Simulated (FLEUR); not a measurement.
```xyz
2
Lattice="3.508 0.000 0.000 0.000 3.508 0.000 0.000 0.000 3.508" Properties=species:S:1:pos:R:3 pbc="T T T" subject="ErZn: parallel and opposed starts" method="PBE with U = 8.2 eV, J = 0.7 eV on Er f; all-electron FLAPW, Dirac cores, scalar-relativistic bands (and 1 further level or step)" program="FLEUR MaX-R8.1" settings_of_one_run="kmax 3.6 1/bohr, gmax 10.8 1/bohr, muffin tin radii Er: 2.8, Zn: 2.8 bohr, lmax Er: [10, 8], Zn: [10, 8], hist occupations, smearing width 0.05 eV, mixer Anderson, mixing 0.05, max iterations 130, stop 0.0001 me/bohr³, collinear spin, 6×6×6 k-mesh, double counting FLL, mesh matched on, seeded occupations whole cubic f orbitals, Hund's first rule, starting moments 3 0 μB" cost="5 runs, 4.2 min in all on 4 MPI ranks of Intel Xeon Platinum 8375C at 2.90GHz (Ice Lake), shared host (the runs of this entry)" notes="The run is spin-polarised, with a total moment of 3.44 μB a cell. Known weakness: open f shell state may not be lowest. The f shell was seeded by Hund’s rules, so the run need not end in the lowest state; crystal-field states that mix several m can carry less. Only 3 starts were tried; other patterns of signs, canted and longer-period orders were not." lowest_state_found="ferromagnetic (initial ferro +)" largest_site_spin_moment="3.23 μB" next_finished_state="antiferromagnetic, 13.5 meV a seeded atom higher" orbital_moment_on_the_atom_of_largest_spin_along_its_spin_spin_orbit_run="5.94 μB" spin_plus_orbital_moment="Er 9.11 μB"
Er    0.000    0.000    0.000
Zn    1.754    1.754    1.754
```

[Logs and program files are shortened in this print: banners, set-up blocks, solver, clock and traceback lines can be left out without a mark of their own.]

[Logs are printed without paths, hosts, clocks, repeated set-up lines and the standing remarks that a program may print on its own settings, such as how far it seeks lower states.]

[Hosts, paths, dates, database ids (printed as entryN), source tags and the programs' standing remarks are cut or masked in the printed files.]

[Where a cell is said to come from a database of computed structures, the database is the Materials Project.]
